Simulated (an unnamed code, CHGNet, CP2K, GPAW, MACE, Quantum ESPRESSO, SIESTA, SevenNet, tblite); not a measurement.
# CP2K runs on BPO4 (I-4) (96 atoms), part 2 of 2

Wanted: CP2K inputs and outputs for BPO4 (I-4) (96 atoms), checked against a plane-wave reference.

Program: CP2K 2026.2; the method stands at each step. Banners, paths, timers and routine set-up lines are dropped from the logs unmarked, and long logs keep their key lines alone; longer cuts are marked.

So far. Step 2 (PBE, DZVP-MOLOPT-SR, 600/50 Ry, OT CG): Forces lie 11 % from the reference's; the SCF took 64 steps. Step 3 (GFN1-xTB, OT DIIS): Against the first run (11 %), the force difference from the reference is 20 % (42 SCF steps against 64); the model has changed, so this is no error of the program alone.

The database entry behind the starting cell is an old determination (1934), so it need not match the best structure at ambient conditions.

### 4. PBE, SZV-MOLOPT-SR, 600/50 Ry, OT CG

Method: Kohn-Sham DFT, PBE, GTH-PBE pseudopotentials, Gaussian and plane waves, SZV-MOLOPT-SR-GTH, orbital transformation.

Input file input.inp:

```
&GLOBAL
  PROJECT cell
  RUN_TYPE ENERGY_FORCE
  PRINT_LEVEL LOW
&END GLOBAL
&FORCE_EVAL
  METHOD QS
  STRESS_TENSOR ANALYTICAL
  &DFT
    BASIS_SET_FILE_NAME BASIS_MOLOPT
    POTENTIAL_FILE_NAME GTH_POTENTIALS
    &MGRID
      CUTOFF 600
      REL_CUTOFF 50
      NGRIDS 5
    &END MGRID
    &QS
      EPS_DEFAULT 1.0E-12
    &END QS
    &SCF
      SCF_GUESS ATOMIC
      EPS_SCF 1.0E-06
      MAX_SCF 30
      &OT
        MINIMIZER CG
        PRECONDITIONER FULL_ALL
        ENERGY_GAP 0.001
      &END OT
      &OUTER_SCF
        EPS_SCF 1.0E-06
        MAX_SCF 8
      &END OUTER_SCF
      &PRINT
        &RESTART OFF
        &END RESTART
      &END PRINT
    &END SCF
    &XC
      &XC_FUNCTIONAL PBE
      &END XC_FUNCTIONAL
    &END XC
    &PRINT
      &MULLIKEN ON
      &END MULLIKEN
      &LOWDIN ON
      &END LOWDIN
      &MO_CUBES
        NHOMO 1
        NLUMO 4
        WRITE_CUBE F
      &END MO_CUBES
    &END PRINT
  &END DFT
  &SUBSYS
    &CELL
      A 8.66400 0.00000 0.00000
      B 0.00000 8.66400 0.00000
      C 0.00000 0.00000 13.28000
    &END CELL
    &COORD
[... 96 atom lines left out: the same atoms as in the first run ...]
    &END COORD
    &KIND B
      BASIS_SET SZV-MOLOPT-SR-GTH-q3
      POTENTIAL GTH-PBE-q3
    &END KIND
    &KIND P
      BASIS_SET SZV-MOLOPT-SR-GTH-q5
      POTENTIAL GTH-PBE-q5
    &END KIND
    &KIND O
      BASIS_SET SZV-MOLOPT-SR-GTH-q6
      POTENTIAL GTH-PBE-q6
    &END KIND
  &END SUBSYS
  &PRINT
    &FORCES ON
    &END FORCES
    &STRESS_TENSOR ON
    &END STRESS_TENSOR
  &END PRINT
&END FORCE_EVAL
```

Command:

```
> OMP_NUM_THREADS=2 cp2k.psmp -i input.inp > output.txt
```

Numbers of over 12 decimals in the logs are rounded to 6 here.

The program printed:

```text
CP2K| version string:                                       CP2K version 2026.2
 CP2K| Input file name                                                 input.inp
 GLOBAL| Basis set file name                                        BASIS_MOLOPT
 GLOBAL| Potential file name                                      GTH_POTENTIALS
[... lines left out ...]
  Total energy:                                             -1171.076402
[... lines left out ...]
  Step     Update method    Convergence         Total energy    Change
[... lines left out ...]
  *** SCF run converged in     5 steps ***
[... lines left out ...]
  Total energy:                                             -1171.077257
[... lines left out ...]
  outer SCF loop converged in   2 iterations or   68 steps
[... lines left out ...]
 Fermi Energy [eV] :    3.480443
[... lines left out ...]
 OT| Eigensolver reached convergence in 73 iterations
[... lines left out ...]
 ENERGY| Total FORCE_EVAL ( QS ) energy [hartree]          -1171.077257
[... lines left out ...]
 FORCES|      1 -2.04094563E-02  1.21323177E-03 -1.15422211E-02   2.34785158E-02
 FORCES|      2 -2.87320388E-02  4.10870200E-02  6.87989828E-02   8.51291566E-02
 FORCES|      3 -4.38845124E-02 -2.00396717E-02  1.55188844E-02   5.06781476E-02
[...]
FORCES|     95  5.85393209E-02 -6.93602464E-02 -4.10854433E-02   9.96278552E-02
 FORCES|     96 -1.74916769E-02  5.78667816E-02 -6.57707675E-03   6.08093834E-02
 FORCES| Sum    -3.61912852E-03 -6.62082862E-03 -1.12839528E-02
 FORCES| Total atomic force                                       1.35742791E-02
 STRESS| Analytical stress tensor [bar]
 STRESS|                        x                   y                   z
 STRESS|      x        5.73083926981E+05  -7.46929738230E+03   5.47943913085E+03
 STRESS|      y       -7.46929738230E+03   5.63596576929E+05   2.59298195253E+04
 STRESS|      z        5.47943913085E+03   2.59298195253E+04   5.21939926135E+05
 STRESS| 1/3 Trace                                             5.52873476682E+05
```

Numbers from this run, and their distance from the reference:

```yaml
r_m_s_force_component: 2.897 eV/Å
r_m_s_difference_of_force_components: 2548 meV/Å
longest_difference_of_force_vectors: 7949 meV/Å
force_difference_over_r_m_s_force: 196.8 %
slope_of_forces_against_the_reference_s: 1.067
correlation_of_force_components: 0.4768
spacing_of_highest_filled_and_lowest_empty_level: 7.275 eV
gap_difference: 0.1068 eV
pressure: 55.29 GPa
pressure_difference: 45.67 GPa
```

This is a coarse setting, run to see what it loses.

Against the first run (11 %), the force difference from the reference is 197 %, with 384 basis functions against 1248: the smaller basis costs accuracy.

The difference per atom is largest on O (5.3 eV/Å on average, against 1.00 on P). The forces add up to 0.70 eV/Å instead of zero, usually a sign of too coarse a grid.

### 5. All runs compared

Differences are against the plane-wave reference, forces as r.m.s. over components; share is that over the reference's r.m.s. force, slope the least-squares factor from reference forces to these. Total energies of different programs have different zeros and aren't compared.

```tsv
run	Δ force, r.m.s. (meV/Å)	share (%)	slope	Δ pressure (GPa)	Δ gap (eV)	cores
reference	-	-	-	-	-	4
CP2K PBE, DZVP-MOLOPT-SR, 600/50 Ry, OT CG	144	11.1	1.028	0.903	0.209	4
CP2K GFN1-xTB, OT DIIS	260	20.1	0.911	0.440	-	1
CP2K PBE, SZV-MOLOPT-SR, 600/50 Ry, OT CG (coarse)	2548	197	1.067	45.7	0.107	2
```

Rows marked coarse were listed beforehand as settings not expected to be converged; some can still land near the reference.

A second geometry, displaced anew (every atom was moved at random, 0.08 Å r.m.s. a Cartesian component), gives an energy difference that all programs can be tested on. The reference puts it at 376.9 meV/atom.

```tsv
run	energy less the first geometry's (meV/atom)	error (meV/atom)	force share at the second geometry (%)
CP2K PBE, DZVP-MOLOPT-SR, 600/50 Ry, OT CG	373.9	-2.93	3.84
CP2K PBE, SZV-MOLOPT-SR, 600/50 Ry, OT CG	485.4	109	56.7
```

### 6. Summary of results

| Item | Value |
| --- | --- |
| nearest in forces | CP2K PBE, DZVP-MOLOPT-SR, 600/50 Ry, OT CG, 11 % |

The PBE run in local orbitals, coarse settings apart, differs by 11 % (CP2K PBE, DZVP-MOLOPT-SR, 600/50 Ry, OT CG); basis, grid and potentials can all enter. Tight binding differs by 20 % (CP2K GFN1-xTB, OT DIIS); it is another model, with fitted parameters of its own, and the xTB methods hold dispersion. Runs with settings chosen to be coarse differ by 197 % (CP2K PBE, SZV-MOLOPT-SR, 600/50 Ry, OT CG), their programs' other errors included. At the same functional, gaps differ from the reference's 7.17 eV by between +0.11 and +0.21 eV. These are spacings on the run's k-points, which needn't hold the band edges. In pressure, CP2K PBE, SZV-MOLOPT-SR, 600/50 Ry, OT CG misses by +45.7 GPa, at the same functional. The energy difference between the two geometries, 377 meV/atom in the reference, is met best by CP2K PBE, DZVP-MOLOPT-SR, 600/50 Ry, OT CG (-2.93) and worst by CP2K PBE, SZV-MOLOPT-SR, 600/50 Ry, OT CG (coarse) (+109). Periodic xTB results under one method name differ between programs and library versions. The reference's pressure holds the uncorrected Pulay stress of its 60 Ry basis, so small pressure differences, and their order, may be the reference's own error. In our tests on small cells the SSSP efficiency potentials stood apart from two norm-conserving sets, for C–F bonds most and for P–O bonds less, so differences between them and other runs here needn't be the other run's error. The published positions, changed by the recipe (random displacements or longer bonds to H), lie far from the minimum at this level of theory. The reference's pressure of 9.6 GPa belongs to a cell and atoms that aren't relaxed at this level. The electronic-structure runs sample only Γ, in a cell whose shortest periodic width is 9 Å.

[Also dropped from logs without a mark: logging warnings of Python, and SIESTA's first energy breakdown and zero terms.]

[Logs are printed without paths, hosts, clocks, repeated set-up lines and the standing remarks that a program may print on its own settings, such as how far it seeks lower states.]

[Hosts, paths, dates, database ids (printed as entryN), source tags and the programs' standing remarks are cut or masked in the printed files.]

[This study's Quantum ESPRESSO runs used version 7.5.]
